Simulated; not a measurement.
# Cost against accuracy in the optics of Ga2O3

Settings are changed, step by step, from a base run on Ga2O3.

Calculated with an electronic-structure code; DFT, PBE, plane-wave PAW, default files, scalar-relativistic, independent-particle optical response without local fields.

This is a report of a sequence of runs, with most program output left out.

### 1. Starting point

Symmetry: C2/m, No. 12, monoclinic system. Conventional cell: a = 12.214 Å, b = 3.037 Å, c = 5.798 Å, α = 90.00°, β = 103.83°, γ = 90.00°. Ga has 6 O at 1.94 to 2.07 Å nearest. Nearest to Ga lie 4 O at 1.83 to 1.86 Å. Nearest to O lie 3 Ga at 1.83 to 1.94 Å. Nearest to O lie 4 Ga at 1.86 to 2.07 Å. Nearest to O lie 3 Ga at 1.83 to 1.94 Å. Farther neighbours and most contacts between anions are not listed.

### 2. Spectrum

The spectrum is a sum over vertical transitions between filled and empty bands at the fixed density, so many empty bands are needed.

File input.yaml:

```yaml
crystal:
  lattice:
    - [6.107, -1.51855, 0.0]
    - [6.107, 1.51855, 0.0]
    - [-1.3859888959, 0.0, 5.630008738]
  atoms:
    - { symbol: Ga, position: [0.34134, 0.34134, 0.68598] }
    - { symbol: Ga, position: [0.65866, 0.65866, 0.31402] }
    - { symbol: Ga, position: [0.9095, 0.9095, 0.2054] }
    - { symbol: Ga, position: [0.0905, 0.0905, 0.7946] }
    - { symbol: O, position: [0.5041, 0.5041, 0.7434] }
    - { symbol: O, position: [0.4959, 0.4959, 0.2566] }
    - { symbol: O, position: [0.8267, 0.8267, 0.4368] }
    - { symbol: O, position: [0.1733, 0.1733, 0.5632] }
    - { symbol: O, position: [0.8355, 0.8355, 0.8902] }
    - { symbol: O, position: [0.1645, 0.1645, 0.1098] }
kpoints:
  mp_grid: { grid: [8, 8, 4] }
scf:
  occupations: { method: fixed }
hamiltonian:
  xc: pbe
  pseudopotentials: { kind: paw }
output:
  optics:
    e_range: [0, 14]
    de: 0.05
    sigma: 0.1
    nscf_kmesh: { grid: [8, 8, 4] }
    bands: { spectra_wanted_up_to: 14 }
```

Launch:

```bash
$ dft run input.yaml --threads 4 --pin off --max-ram 8192MiB --backend cpu --events-out ev --progress --plain --runs-dir out
```

The job ended after 99 s (4 threads of Arm Neoverse V2, shared host; peak memory 3 GiB; 6.5 min of CPU time).

Read-outs, printed or worked out from the files:

```
electronic dielectric constant ε∞, mean over x, y and z (by symmetry where fewer were run)                                                          : 4.139
absorption onset, first axis (α over 10⁴ cm⁻¹, or the direct gap if that lies higher)                                                               : 2.683 eV
photocurrent from vertical transitions in a film 500 nm thick on a perfect mirror (two passes), AM1.5G, no front reflection, all carriers collected : 3.929 mA/cm²
least direct gap on the mesh                                                                                                                        : 2.455 eV
bands summed                                                                                                                                        : 80
spectra valid up to                                                                                                                                 : 23.85 eV
program's estimate of the k-sum error in Im epsilon                                                                                                 : 0.12 %
electrons in the f-sum                                                                                                                              : 31.83
```

The Im ε has structure finer than the step of the table below, so its rows give means over 0.5 eV, whole bins alone (the curve runs from 0 to 14 eV). Peaks (eV: height): E ∥ x 9.55: 3.91; E ∥ y 8.70: 4.82, 10.45: 6.48, 12.30: 4.55; E ∥ z 7.35: 5.17, 9.45: 4.62, 13.80: 3.46.

Table of Im ε by photon energy; means over each step:

```tsv
photon energy (eV)	E ∥ x	E ∥ y	E ∥ z
2.0	0	0	2.4e-5
2.5	0.0630	9.8e-4	0.246
3.0	0.675	0.0653	0.724
3.5	0.952	0.549	0.852
4.0	1.09	1.03	0.966
4.5	1.25	1.28	1.17
5.0	1.38	1.48	1.40
5.5	1.56	1.66	1.50
6.0	1.77	1.95	1.75
6.5	2.26	2.15	2.36
7.0	2.75	2.22	3.49
7.5	2.89	2.79	4.66
8.0	2.85	3.01	3.14
8.5	3.40	4.03	3.14
9.0	3.81	4.38	3.30
9.5	3.80	5.28	4.25
10.0	3.52	5.26	3.63
10.5	3.63	5.88	3.20
11.0	3.35	3.85	2.91
11.5	2.93	3.31	2.85
12.0	3.06	3.84	2.91
12.5	2.96	4.08	2.94
13.0	3.08	3.13	3.05
13.5	3.35	2.94	3.28
```

### 3. Scissors of 0.4 eV

The gap is opened by hand; the transitions move up and the static response falls.

input.yaml: that of step 2 with these lines changed.

```diff
@@ -28,2 +28,3 @@
     sigma: 0.1
+    scissors: 0.4
     nscf_kmesh: { grid: [8, 8, 4] }
```

Wall time 99 s (4 threads); peak memory 3 GiB.

This step gave:

| Property | Result |
| --- | --- |
| electronic dielectric constant ε∞, mean over x, y and z (by symmetry where fewer were run) | 4.003 |
| absorption onset, first axis (α over 10⁴ cm⁻¹, or the direct gap if that lies higher) | 3.069 eV |
| photocurrent from vertical transitions in a film 500 nm thick on a perfect mirror (two passes), AM1.5G, no front reflection, all carriers collected | 1.477 mA/cm² |
| least direct gap on the mesh | 2.855 eV |
| bands summed | 79 |
| spectra valid up to | 24.10 eV |
| electrons in the f-sum | 31.53 |

The runs together, line E ∥ x. The Im ε, E ∥ x by photon energy; read off at these points:

```tsv
photon energy (eV)	base run	scissors of 0.4 eV
2.00	0	0
2.50	0.0309	0
3.00	0.720	0.0709
3.50	0.962	0.793
4.00	1.09	0.984
4.50	1.24	1.13
5.00	1.37	1.27
5.50	1.56	1.39
6.00	1.71	1.61
6.50	2.25	1.82
7.00	2.77	2.32
7.50	2.89	2.90
8.00	2.76	2.84
8.50	3.37	2.91
9.00	3.90	3.47
9.50	3.89	3.83
10.00	3.56	3.84
10.50	3.59	3.48
11.00	3.29	3.53
11.50	2.92	3.22
12.00	3.01	2.95
12.20	3.23	2.94
12.50	2.90	3.17
13.00	3.07	2.88
13.50	3.44	3.18
14.00	3.53	3.52
```

ε∞ goes from 4.14 to 4.00, the least direct gap goes from 2.46 to 2.86 eV and the onset goes from 2.68 to 3.07 eV, at about the same cost.

### 4. Scissors of 0.8 eV

A scissors shift moves all empty bands up rigidly, as a cheap stand-in for the quasiparticle correction.

input.yaml: that of step 3 with these lines changed.

```diff
@@ -28,3 +28,3 @@
     sigma: 0.1
-    scissors: 0.4
+    scissors: 0.8
     nscf_kmesh: { grid: [8, 8, 4] }
```

It took 99 s on 4 threads; peak memory 3 GiB; 6.5 min of CPU time.

Read-outs, printed or worked out from the files:

| Item | Value |
| --- | --- |
| electronic dielectric constant ε∞, mean over x, y and z (by symmetry where fewer were run) | 3.882 |
| absorption onset, first axis (α over 10⁴ cm⁻¹, or the direct gap if that lies higher) | 3.458 eV |
| main peak of Im epsilon, first axis | 10.33 eV |
| photocurrent from vertical transitions in a film 500 nm thick on a perfect mirror (two passes), AM1.5G, no front reflection, all carriers collected | 0.4837 mA/cm² |
| least direct gap on the mesh | 3.255 eV |
| bands summed | 78 |
| spectra valid up to | 23.87 eV |
| electrons in the f-sum | 31.23 |

The runs together, line E ∥ x. Table of Im ε, E ∥ x by photon energy; read off at these points:

```tsv
photon energy (eV)	base run	scissors of 0.8 eV
2.00	0	0
2.50	0.0309	0
3.00	0.720	5.0e-6
3.50	0.962	0.190
4.00	1.09	0.844
4.50	1.24	0.999
5.00	1.37	1.17
5.50	1.56	1.31
6.00	1.71	1.43
6.50	2.25	1.65
7.00	2.77	1.96
7.50	2.89	2.40
8.00	2.76	2.97
8.50	3.37	2.80
9.00	3.90	3.09
9.50	3.89	3.59
10.00	3.56	3.75
10.35	3.76	3.91
10.50	3.59	3.61
11.00	3.29	3.51
11.50	2.92	3.61
12.00	3.01	3.17
12.20	3.23	2.87
12.50	2.90	2.94
13.00	3.07	3.23
13.50	3.44	2.84
14.00	3.53	3.30
```

ε∞ goes from 4.14 to 3.88, the least direct gap goes from 2.46 to 3.26 eV and the onset goes from 2.68 to 3.46 eV, at about the same cost.

### 5. Scissors of 1.2 eV

input.yaml: that of step 4 with these lines changed.

```diff
@@ -28,3 +28,3 @@
     sigma: 0.1
-    scissors: 0.8
+    scissors: 1.2
     nscf_kmesh: { grid: [8, 8, 4] }
```

Elapsed: 98 s, on 4 threads; peak memory 3 GiB.

Numbers from this step:

```
electronic dielectric constant ε∞, mean over x, y and z (by symmetry where fewer were run) : 3.773
absorption onset, first axis (α over 10⁴ cm⁻¹, or the direct gap if that lies higher)      : 3.849 eV
main peak of Im epsilon, first axis                                                        : 10.73 eV
least direct gap on the mesh                                                               : 3.655 eV
bands summed                                                                               : 77
spectra valid up to                                                                        : 23.56 eV
electrons in the f-sum                                                                     : 30.91
```

The runs together, line E ∥ x. Table of Im ε, E ∥ x by photon energy; read off at these points:

```tsv
photon energy (eV)	base run	scissors of 1.2 eV
2.00	0	0
2.50	0.0309	0
3.00	0.720	0
3.50	0.962	4.1e-4
4.00	1.09	0.423
4.50	1.24	0.888
5.00	1.37	1.01
5.50	1.56	1.19
6.00	1.71	1.34
6.50	2.25	1.46
7.00	2.77	1.68
7.50	2.89	2.12
8.00	2.76	2.50
8.50	3.37	2.99
9.00	3.90	2.74
9.50	3.89	3.25
10.00	3.56	3.73
10.50	3.59	3.81
10.75	3.62	3.91
11.00	3.29	3.50
11.50	2.92	3.71
12.00	3.01	3.61
12.20	3.23	3.29
12.50	2.90	2.99
13.00	3.07	2.94
13.50	3.44	3.14
14.00	3.53	2.86
```

ε∞ goes from 4.14 to 3.77, the least direct gap goes from 2.46 to 3.66 eV and the onset goes from 2.68 to 3.85 eV, at about the same cost.

### 6. Scissors of 1.6 eV

input.yaml: that of step 5 with these lines changed.

```diff
@@ -28,3 +28,3 @@
     sigma: 0.1
-    scissors: 1.2
+    scissors: 1.6
     nscf_kmesh: { grid: [8, 8, 4] }
```

Wall time 97 s (4 threads); peak memory 2.9 GiB.

Numbers from this step:

```
electronic dielectric constant ε∞, mean over x, y and z (by symmetry where fewer were run) : 3.673
absorption onset, first axis (α over 10⁴ cm⁻¹, or the direct gap if that lies higher)      : 4.236 eV
main peak of Im epsilon, first axis                                                        : 11.13 eV
least direct gap on the mesh                                                               : 4.055 eV
bands summed                                                                               : 76
spectra valid up to                                                                        : 23.58 eV
electrons in the f-sum                                                                     : 30.58
```

The runs together, line E ∥ x. The Im ε, E ∥ x by photon energy; read off at these points:

```tsv
photon energy (eV)	base run	scissors of 1.6 eV
2.00	0	0
2.50	0.0309	0
3.00	0.720	0
3.50	0.962	0
4.00	1.09	0.00675
4.50	1.24	0.605
5.00	1.37	0.927
5.50	1.56	1.04
6.00	1.71	1.22
6.50	2.25	1.36
7.00	2.77	1.51
7.50	2.89	1.68
8.00	2.76	2.21
8.50	3.37	2.61
9.00	3.90	2.96
9.50	3.89	2.72
10.00	3.56	3.31
10.50	3.59	3.84
11.00	3.29	3.84
11.15	3.20	3.91
11.50	2.92	3.54
12.00	3.01	3.75
12.20	3.23	3.53
12.50	2.90	3.48
13.00	3.07	2.87
13.50	3.44	2.93
14.00	3.53	3.00
```

ε∞ goes from 4.14 to 3.67, the least direct gap goes from 2.46 to 4.06 eV and the onset goes from 2.68 to 4.24 eV, at about the same cost.

### 7. Scissors of 2 eV

input.yaml: that of step 6 with these lines changed.

```diff
@@ -28,3 +28,3 @@
     sigma: 0.1
-    scissors: 1.6
+    scissors: 2.0
     nscf_kmesh: { grid: [8, 8, 4] }
```

Elapsed: 97 s, on 4 threads; peak memory 2.9 GiB; 6.4 min of CPU time.

Numbers from this step:

```
electronic dielectric constant ε∞, mean over x, y and z (by symmetry where fewer were run) : 3.582
absorption onset, first axis (α over 10⁴ cm⁻¹, or the direct gap if that lies higher)      : 4.625 eV
main peak of Im epsilon, first axis                                                        : 11.53 eV
least direct gap on the mesh                                                               : 4.455 eV
bands summed                                                                               : 75
spectra valid up to                                                                        : 23.61 eV
electrons in the f-sum                                                                     : 30.26
```

The runs together, line E ∥ x. The Im ε, E ∥ x by photon energy; read off at these points:

```tsv
photon energy (eV)	base run	scissors of 2 eV
2.00	0	0
2.50	0.0309	0
3.00	0.720	0
3.50	0.962	0
4.00	1.09	0
4.50	1.24	0.0308
5.00	1.37	0.719
5.50	1.56	0.962
6.00	1.71	1.09
6.50	2.25	1.24
7.00	2.77	1.37
7.50	2.89	1.56
8.00	2.76	1.71
8.50	3.37	2.25
9.00	3.90	2.77
9.50	3.89	2.89
10.00	3.56	2.76
10.50	3.59	3.37
11.00	3.29	3.90
11.50	2.92	3.89
12.00	3.01	3.56
12.20	3.23	3.51
12.50	2.90	3.59
13.00	3.07	3.29
13.50	3.44	2.92
14.00	3.53	3.01
```

ε∞ goes from 4.14 to 3.58, the least direct gap goes from 2.46 to 4.46 eV and the onset goes from 2.68 to 4.62 eV, at about the same cost.

### 8. Runs side by side

Times are for 4 threads of Arm Neoverse V2, shared host. Results by setting:

```tsv
no.	run	least direct gap on the mesh (eV)	absorption onset, first axis (α over 10⁴ cm⁻¹, or the direct gap if that lies higher) (eV)	electronic dielectric constant ε∞, mean over x, y and z (by symmetry where fewer were run)	time	memory (GiB)
1	spectrum	2.455	2.683	4.139	99 s	3.0
2	scissors of 0.4 eV	2.855	3.069	4.003	99 s	3.0
3	scissors of 0.8 eV	3.255	3.458	3.882	99 s	3.0
4	scissors of 1.2 eV	3.655	3.849	3.773	98 s	3.0
5	scissors of 1.6 eV	4.055	4.236	3.673	97 s	2.9
6	scissors of 2 eV	4.455	4.625	3.582	97 s	2.9
```

### 9. What came out

```json
{
 "electronic dielectric constant ε∞, mean over x, y and z (by symmetry where fewer were run) (independent particles)": "4.14",
 "absorption onset, first axis (α over 10⁴ cm⁻¹, or the direct gap if that lies higher)": "2.68 eV",
 "photocurrent from vertical transitions in a film 500 nm thick on a perfect mirror (two passes), AM1.5G, no front reflection, all carriers collected": "3.93 mA/cm²"
}
```

In words: ε∞ moves most in “scissors of 2 eV” (-13 %), “scissors of 1.6 eV” (-11 %) and “scissors of 1.2 eV” (-9 %). The absorption coefficient passes 10⁴ cm⁻¹ at 2.68 eV, inside the visible range. Across the runs of step 8 the least direct gap on the mesh runs from 2.46 eV (spectrum) to 4.46 eV (scissors of 2 eV). Excitons and phonon-assisted transitions are missing, and so are local fields; PBE gaps are as a rule too small, which pulls the onset down and ε∞ up. In the base run ε includes the program's bounded estimate of what the bands above those summed add.

[Logs are printed without paths, hosts, clocks, repeated set-up lines and the standing remarks that a program may print on its own settings, such as how far it seeks lower states.]

[Hosts, paths, dates, database ids (printed as entryN), source tags and the programs' standing remarks are cut or masked in the printed files.]
